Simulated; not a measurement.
# Bi2Te2Se (layers cut from the bulk crystal): the gap up the ladder of methods

Wanted: a ladder of band gaps for Bi2Te2Se (layers cut from the bulk crystal), cheapest first.

Method: density functionals, hybrids and G0W0, plane waves, PAW.

### 1. The structure

The cell holds 5 atoms: 2 Te, 2 Bi and 1 Se. Its edges and angles: a = 4.271 Å, b = 4.271 Å, c = 37.700 Å, α = 90.0°, β = 90.0°, γ = 120.0°. It derives from Bi2Te2Se. Vacuum lies along c.

The structure was relaxed with PBE-D3(BJ). The runs that relaxed it are not among those shown. Spin-orbit coupling is left out unless a step names it. The Coulomb interaction is cut off across the vacuum.

### 2. PBE on the 6×6×1 mesh

The cheap functional maps the bands first; the places of the edges decide which points the dearer methods must see.

This step: DFT, PBE, plane waves, PAW; PAW set soft_1.

input.yaml reads:

```yaml
crystal:
  lattice:
    - [4.2708681807, 0.0, 0.0]
    - [-2.1354340904, 3.6986803407, 0.0]
    - [0.0, 0.0, 37.7]
  atoms:
    - { symbol: Te, position: [0.2195947973, 0.4391895927, 0.4036221036] }
    - { symbol: Bi, position: [0.5529281307, 0.1058562593, 0.4509186081] }
    - { symbol: Se, position: [0.886261464, 0.772522926, 0.5] }
    - { symbol: Bi, position: [0.2195947973, 0.4391895927, 0.5490813919] }
    - { symbol: Te, position: [0.5529281307, 0.1058562593, 0.5963778964] }
  periodic: [true, true, false]
kpoints:
  mp_grid: { grid: [6, 6, 1] }
  band_path:
    path:
      - [0, 0, 0]
      - [0.5, 0, 0]
      - [0.3333333333333, 0.3333333333333, 0]
      - [0, 0, 0]
    npoints: 10
hamiltonian:
  xc: pbe
  pseudopotentials: { kind: paw, paw: { folder: soft_1 } }
scf:
  occupations: { method: fermi_dirac, width: 0.02 }
  n_extra_bands: 5
output:
  eigenvalues: true
  write_density: true
  write_potential: true
  elf: true
  volumetric_format: npy
```

Run with:

```console
> dft run input.yaml --threads 4 --pin off --max-ram 17510MiB --backend cpu --events-out ev --progress --plain --runs-dir out
```

Numbers of over 12 decimals in the logs are rounded to 6 here.

What it wrote:

```text
scf.n_extra_bands = 5 over 39 filled bands (N_el = 78.0): the run solves 44 bands
Engine: dft, x86_64-unknown-linux-gnu
Pseudopotentials: kind: paw
Pseudopotential: Te, paw, valence charge 16, recommended cutoff 420 eV (normal), soft_1/Te.paw
Pseudopotential: Bi, paw, valence charge 15, recommended cutoff 420 eV (normal), soft_1/Bi.paw
Pseudopotential: Se, paw, valence charge 16, recommended cutoff 420 eV (normal), soft_1/Se.paw
Functional definition: PBE
  parameter kappa = 0.804
  parameter beta = 0.066725
  exchange = pbe_x(kappa = kappa, mu = beta*pi^2/3)
  correlation = pbe_c(beta = beta)
Crystal: 5 atoms, lattice volume = 595.531 Å³
Basis set: ecut = 420 eV, 11639 PW (Γ)
Bands: 44, of which v1, the nominal top of the filled ones, is band 39 counted from 1 (38 counted from 0)
Symmetry: 12 space group operations
Space group: P-3m1 (ITA 164), of the structure as read, at distance tolerance 8.4e-5 Å
k-points: 7 of 36
Non-local potential: Te, projectors of the file, l = 0: 2, l = 1: 2, l = 2: 2, l = 3: 1
Non-local potential: Bi, projectors of the file, l = 0: 2, l = 1: 2, l = 2: 2, l = 3: 1
Non-local potential: Se, projectors of the file, l = 0: 2, l = 1: 2, l = 2: 3, l = 3: 1
PAW form: soft (Blöchl's): semilocal exchange-correlation on the pseudo side does not see the compensation charge
PAW one-centre angular grid: Te, 590 points (default); XC on 64 Gauss nodes
PAW one-centre angular grid: Bi, 590 points (default); XC on 64 Gauss nodes
PAW one-centre angular grid: Se, 590 points (default); XC on 64 Gauss nodes
Initial density: superposition of atomic densities (neutral atoms: chi_scale 0, normalization atom)
Initial wavefunctions: pseudopotential atomic-orbital guess
Functional: x = pbe(κ = 0.804, μ = 0.219515), c = pbe(β = 0.066725)
iter 1 solved again at ethr=2.54e-3 eV; its pass at ethr=3.10e-3 eV (dr2=1.98e0 eV) is discarded
SCF iter   1: F=—  HF=-44229.615862 eV  |F-HF|=—  |Δ(HF+E_count)|=         —  Δρ=1.22e-2  dr2=1.99e0  ethr=2.54e-3  ⟨swp⟩=1.0  Hψ=2130  notcnv=0
preconditioner: auto → Resta (q_TF=auto, 1.944 Å⁻¹)  ε∞=2.0  [insulator: Δε(μ)=1.370 eV  Ē_g=7.957 eV  σ=0.020 eV  W_gap=1.00  n_scr=88 (ndim 8)  ℏωp=8.1 eV  f_vac=0.704  D(μ)=0.00/eV (n_scr^D=0)  ε∞_Penn≈2.0  vacuum switching on, ρ_ref=4.6e-3 e/Å³]
SCF iter   2: F=—  HF=-44229.188842 eV  |F-HF|=—  |Δ(HF+E_count)|=   4.27e-1  Δρ=4.75e-3  dr2=5.32e-1  ethr=2.54e-3  ⟨swp⟩=4.0  Hψ=564  notcnv=0
SCF iter   3: F=—  HF=-44229.204319 eV  |F-HF|=—  |Δ(HF+E_count)|=   1.55e-2  Δρ=4.17e-3  dr2=7.00e-1  ethr=6.82e-4  ⟨swp⟩=4.0  Hψ=546  notcnv=0  defer=6
SCF iter   4: F=—  HF=-44229.138175 eV  |F-HF|=—  |Δ(HF+E_count)|=   6.61e-2  Δρ=1.97e-3  dr2=2.84e-2  ethr=6.82e-4  ⟨swp⟩=3.4  Hψ=459  notcnv=0  defer=6
SCF iter   5: F=—  HF=-44229.138863 eV  |F-HF|=—  |Δ(HF+E_count)|=   6.88e-4  Δρ=4.60e-4  dr2=9.67e-4  ethr=3.65e-5  ⟨swp⟩=3.3  Hψ=539  notcnv=0  defer=6
SCF iter   6: F=—  HF=-44229.139225 eV  |F-HF|=—  |Δ(HF+E_count)|=   3.63e-4  Δρ=1.06e-4  dr2=5.41e-5  ethr=1.24e-6  ⟨swp⟩=3.6  Hψ=654  notcnv=0  defer=6
SCF iter   7: F=—  HF=-44229.139114 eV  |F-HF|=—  |Δ(HF+E_count)|=   1.12e-4  Δρ=2.64e-5  dr2=4.21e-6  ethr=6.94e-8  ⟨swp⟩=3.1  Hψ=637  notcnv=0  defer=6
SCF iter   8: F=—  HF=-44229.139118 eV  |F-HF|=—  |Δ(HF+E_count)|=   4.54e-6  Δρ=5.69e-6  dr2=3.63e-7  ethr=5.40e-9  ⟨swp⟩=2.6  Hψ=466  notcnv=0  defer=6
SCF iter   9: F=-44229.139119 eV  HF=-44229.139119 eV  |F-HF|=1.99e-8  |Δ(HF+E_count)|=   3.19e-7  Δρ=1.76e-6  dr2=1.57e-8  ethr=1.28e-10  ⟨swp⟩=12.6  Hψ=1053  notcnv=0
SCF 1 converged in 9 iterations: F = -44229.139119 eV  dr2 = 1.57e-8
[...]
NSCF: frozen V_eff on 31 k-points
WARN: The output density's exchange-correlation potential varies sharply where the density is thin. Do not read a vacuum level from v_tot or v_xc, or from such a field of the output density. On a cell that repeats whose density bears no net charge and no dipole along the vacuum's axis use v_es (v_loc + v_h of the components); under efield.dipole_correction with no amplitude use v_es + v_field, which holds any externa [...]
SCF converged after 9 iterations
Free energy (F): -44229.139119 eV
Harris-Foulkes:  -44229.139119 eV  (|F-HF|=1.99e-8)
Internal energy: -44229.139119 eV  (E = F + TS)
E sigma→0 (E₀):  -44229.139119 eV
Fermi energy:    -4.981708 eV
--- Per-component energies (eV) ---
  E_band       = -2199.138587
  E_kinetic    = 958.540488
  E_local      = -231076.784401  (includes V_loc(G=0)·N_el)
  E_nonlocal   = 594.693406
  E_hartree    = 114722.488861
  E_xc         = -634.123429
  E_vxc        = -556.934485  (∫ρ·V_xc dr)
  E_paw        = -32795.313475  (= ΣΔE_a)
  E_vpaw       = -1563.636202  (= ΣTr[D̂ρ^β])
  E_aug_tail   = 0.000234  (compensation charges beyond the density's cutoff)
  E_ewald      = 104001.359198
  E_smearing   = -0.000000  (= −TS)
  E_closure    = -0.000000  (closes the sum)
  Σ components = -44229.139119   (vs F -44229.139119, Δ=0.00e0)
--- Band table (eV; the first three rows and the last of 7) ---
  k-point 0: bands = [... 35 lower, -6.0002, -5.7777, -5.7054, -5.7054, -4.4444, -3.5959, -3.5959, -2.8684, ... 1 higher]
  k-point 1: bands = [... 35 lower, -6.3461, -5.7884, -5.7660, -5.5552, -3.8540, -3.2190, -3.0781, -2.5325, ... 1 higher]
  k-point 2: bands = [... 35 lower, -6.9197, -6.4444, -5.9502, -5.7795, -3.8012, -2.9133, -2.7309, -2.0770, ... 1 higher]
  k-point 6: bands = [... 35 lower, -7.6010, -6.6950, -5.8539, -5.8539, -3.5076, -2.4497, -2.4497, -1.6098, ... 1 higher]
```

It took 5.7 s on 4 threads of Intel Xeon 6975P-C (Granite Rapids), shared host; peak memory 1.1 GiB; 21 s of CPU time.

Numbers from this step:

```yaml
filled_bands: 39
gap: 0.9327 eV
valence_top_at: k = (0.067, 0.067, 0.000)
conduction_bottom_at: Γ
least_direct_gap: 1.250 eV
cell_height: 37.7 Å
thickness_between_outer_atoms: 7.267 Å
ionisation_potential_top_face: 5.377 eV
electron_affinity_top_face: 4.444 eV
```

The gap is indirect, with the least direct gap 0.32 eV higher.

### 3. PBE+SOC on the 6×6×1 mesh

The many-body steps leave out spin-orbit coupling, so its effect is taken from a two-component run, with twice the bands.

This step: DFT, PBE with spin-orbit coupling, plane waves, PAW; PAW set soft_1.

Edit input.yaml of step 2 so:

```diff
@@ -23,11 +23,10 @@
   xc: pbe
-  pseudopotentials: { kind: paw, paw: { folder: soft_1 } }
+  pseudopotentials: { kind: paw_fr, paw: { folder: soft_1 } }
 scf:
   occupations: { method: fermi_dirac, width: 0.02 }
-  n_extra_bands: 5
+  n_extra_bands: 10
+magnetization:
+  noncollinear: true
+  spin_orbit: true
 output:
   eigenvalues: true
-  write_density: true
-  write_potential: true
-  elf: true
-  volumetric_format: npy
```

What it wrote:

```text
[...]
non-collinear run that drives no moment, with spin-orbit: no starting moment large enough to seed its density (crystal.atoms[].spin), no starting occupations that ask for one, no magnetisation constraint and no magnetic field, so the semilocal B_xc is pinned to zero
Crystal: 5 atoms, lattice volume = 595.531 Å³
Basis set: ecut = 420 eV, 11639 PW (Γ)
Bands: 88, of which v1, the nominal top of the filled ones, is band 78 counted from 1 (77 counted from 0)
Symmetry: 12 space group operations + 12 with time reversal
[...]
k-points: 7 of 36
Projection manifold: j_resolved (fully-relativistic pseudo-atomic orbitals)
[...]
SCF iter   1: F=—  HF=-44318.604839 eV  |F-HF|=—  |Δ(HF+E_count)|=         —  Δρ=1.11e-2  dr2=1.51e0  dr2_m=0.00e0 (ungated)  ethr=1.97e-3  |M|=0.00e0 ∫|m|=0.00e0 μB  |m|>n=0.0e0 m-floor=0.0e0 τ_xc=0.0e0  β_m=0.30  ⟨swp⟩=1.4  Hψ=2140  notcnv=0
[...]
site 1: m = (+0.0000, +0.0000, +0.0000) μB, |m| = 0.0000 μB  (R = 1.26 Å)
  site 2: m = (+0.0000, +0.0000, +0.0000) μB, |m| = 0.0000 μB  (R = 1.27 Å)
  site 3: m = (+0.0000, +0.0000, +0.0000) μB, |m| = 0.0000 μB  (R = 1.26 Å)
  site 4: m = (+0.0000, +0.0000, +0.0000) μB, |m| = 0.0000 μB  (R = 1.26 Å)
Free energy (F): -44318.242286 eV
[...]
Internal energy: -44318.242283 eV  (E = F + TS)
E sigma→0 (E₀):  -44318.242284 eV
Entropy (-TS):   -0.000003 eV (-0.001 meV/atom)
Fermi energy:    -5.136202 eV
[...]
--- Band table (eV; the first three rows and the last of 7) ---
  k-point 0: bands = [... 74 lower, -5.5256, -5.5256, -5.3459, -5.3459, -4.9539, -4.9539, -3.8711, -3.8711, ... 6 higher]
  k-point 1: bands = [... 74 lower, -5.6124, -5.6124, -5.3602, -5.3602, -4.2400, -4.2400, -3.5838, -3.5838, ... 6 higher]
  k-point 2: bands = [... 74 lower, -5.9239, -5.9239, -5.6049, -5.6049, -4.0637, -4.0637, -2.9384, -2.9384, ... 6 higher]
  k-point 6: bands = [... 74 lower, -5.8282, -5.8282, -5.7501, -5.7501, -3.6925, -3.6925, -2.8787, -2.8787, ... 6 higher]
[key lines of the parts left out:]
SCF converged after 11 iterations
Magnetization: |M| = 0.0000 μB,  M = (+0.0000, +0.0000, +0.0000) μB
```

Elapsed: 48 s, on 4 threads; peak memory 3.4 GiB.

This step gave:

- filled bands: 78
- gap: 0.2868 eV
- valence top at: k = (0.033, 0.033, 0.000)
- conduction bottom at: Γ
- least direct gap: 0.3920 eV
- cell height: 37.7 Å
- thickness between outer atoms: 7.267 Å
- ionisation potential (top face): 5.241 eV
- electron affinity (top face): 4.954 eV

The gap stands −0.65 eV against PBE.

### 4. HSE06 on the 3×3×1 mesh

HSE06 mixes in a quarter of exact exchange at short range. Exchange couples all pairs of k points, which makes a full band path dear, so levels are read on the mesh and at chosen points.

This step: DFT, HSE06, plane waves, PAW; PAW set soft_1.

input.yaml, the sections that differ from step 3:

```yaml
kpoints:
  mp_grid: { grid: [3, 3, 1] }
  band_path:
    path:
      - [0.0, 0.0, 0.0]
      - [0.5, 0.0, 0.0]
      - [0.3333333333, 0.3333333333, 0.0]
      - [0.0666666667, 0.0666666667, 0.0]
      - [0.05, 0.0, 0.0]
    npoints: 1
hamiltonian:
  xc: hse06
  pseudopotentials: { kind: paw, paw: { folder: soft_1 } }
scf:
  occupations: { method: fixed }
  n_extra_bands: 5
  convergence: { dr2_threshold: 1.0e-10 }
# crystal, output: as in step 3
# magnetization: removed
```

What it wrote:

```text
[...]
davidson cushion auto → on  (no smearing: the cushion is to keep the highest requested band from converging to the state above it; pin scf.eigensolver.cushion to override)
Crystal: 5 atoms, lattice volume = 595.531 Å³
Basis set: ecut = 420 eV, 11639 PW (Γ)
Bands: 44, of which v1, the nominal top of the filled ones, is band 39 counted from 1 (38 counted from 0)
Symmetry: 12 space group operations
[...]
k-points: 3 of 9
[...]
Internal energy: -44246.471258 eV  (E = F + TS)
E sigma→0 (E₀):  -44246.471258 eV
Fermi energy:    -6.123996 eV
[...]
--- Band table (eV) ---
  k-point 0: bands = [... 35 lower, -6.4990, -6.2021, -6.2021, -6.1240, -4.3333, -3.5311, -3.5311, -2.6678, ... 1 higher]
  k-point 1: bands = [... 35 lower, -7.5008, -6.9973, -6.4840, -6.1732, -3.6895, -2.7880, -2.5732, -1.8342, ... 1 higher]
  k-point 2: bands = [... 35 lower, -8.2221, -7.2686, -6.3115, -6.3115, -3.3866, -2.2519, -2.2519, -1.3662, ... 1 higher]
  the weakly bound empty levels are not read free of the cell's end (exact_exchange)
[key lines of the parts left out:]
Free energy (F): -44246.471258 eV
```

Elapsed: 80 s, on 4 threads; peak memory 5.1 GiB.

This step gave:

- gap: 1.425 eV
- valence top at: k = (0.067, 0.067, 0.000)
- conduction bottom at: Γ
- least direct gap: 1.721 eV
- ionisation potential (top face): 5.758 eV
- electron affinity (top face): 4.333 eV

The gap stands +0.49 eV against PBE.

### 5. PBE0 on the 3×3×1 mesh

PBE0 differs from HSE06 by long-range exchange, so the pair shows what that tail is worth.

This step: DFT, PBE0, plane waves, PAW; PAW set soft_1.

Edit input.yaml of step 4 so:

```diff
@@ -23,3 +23,3 @@
 hamiltonian:
-  xc: hse06
+  xc: pbe0
   pseudopotentials: { kind: paw, paw: { folder: soft_1 } }
@@ -28,3 +28,2 @@
   n_extra_bands: 5
-  convergence: { dr2_threshold: 1.0e-10 }
 output:
```

What it wrote:

```text
[...]
Crystal: 5 atoms, lattice volume = 595.531 Å³
Basis set: ecut = 420 eV, 11639 PW (Γ)
Bands: 44, of which v1, the nominal top of the filled ones, is band 39 counted from 1 (38 counted from 0)
Symmetry: 12 space group operations
[...]
k-points: 3 of 9
[...]
SCF iter   8: F=-44229.041289 eV  HF=-44229.041352 eV  |F-HF|=6.31e-5  |Δ(HF+E_count)|=   4.77e-5  Δρ=6.07e-5  dr2=6.89e-5  ethr=4.35e-7  ⟨swp⟩=2.0  Hψ=291  notcnv=0
[...]
Internal energy: -44238.484992 eV  (E = F + TS)
E sigma→0 (E₀):  -44238.484992 eV
Fermi energy:    -6.445132 eV
[...]
--- Band table (eV) ---
  k-point 0: bands = [... 35 lower, -6.8570, -6.5455, -6.5455, -6.4451, -4.0317, -3.2178, -3.2178, -2.3276, ... 1 higher]
  k-point 1: bands = [... 35 lower, -7.8736, -7.3406, -6.8239, -6.5007, -3.3799, -2.4651, -2.2489, -1.4850, ... 1 higher]
  k-point 2: bands = [... 35 lower, -8.6035, -7.6058, -6.6380, -6.6380, -3.0713, -1.9254, -1.9254, -1.0103, ... 1 higher]
  the weakly bound empty levels are not read free of the cell's end (exact_exchange)
[key lines of the parts left out:]
Free energy (F): -44238.484992 eV
```

Run time: 77 s. Hardware: 4 threads; peak memory 5.1 GiB; 4.6 min of CPU time.

Numbers from this step:

```
gap                             : 1.961 eV
valence top at                  : k = (0.067, 0.067, 0.000)
conduction bottom at            : Γ
least direct gap                : 2.292 eV
ionisation potential (top face) : 5.993 eV
electron affinity (top face)    : 4.032 eV
```

The gap stands +1.03 eV against PBE.

(Part 1 of 2 ends here.)

[Paths, hosts, dates, memory and timing lines, banners, echoed tables and standing remarks are left out of the program output.]

[Logs are printed without paths, hosts, clocks, repeated set-up lines and the standing remarks that a program may print on its own settings, such as how far it seeks lower states.]

[Runs of the session that timed out or met a known fault of the program may be left out.]

[Cells called generated may have been cut or substituted from an entry of the Crystallography Open Database or the Materials Project.]

[Hosts, paths, dates, database ids (printed as entryN), source tags and the programs' standing remarks are cut or masked in the printed files.]
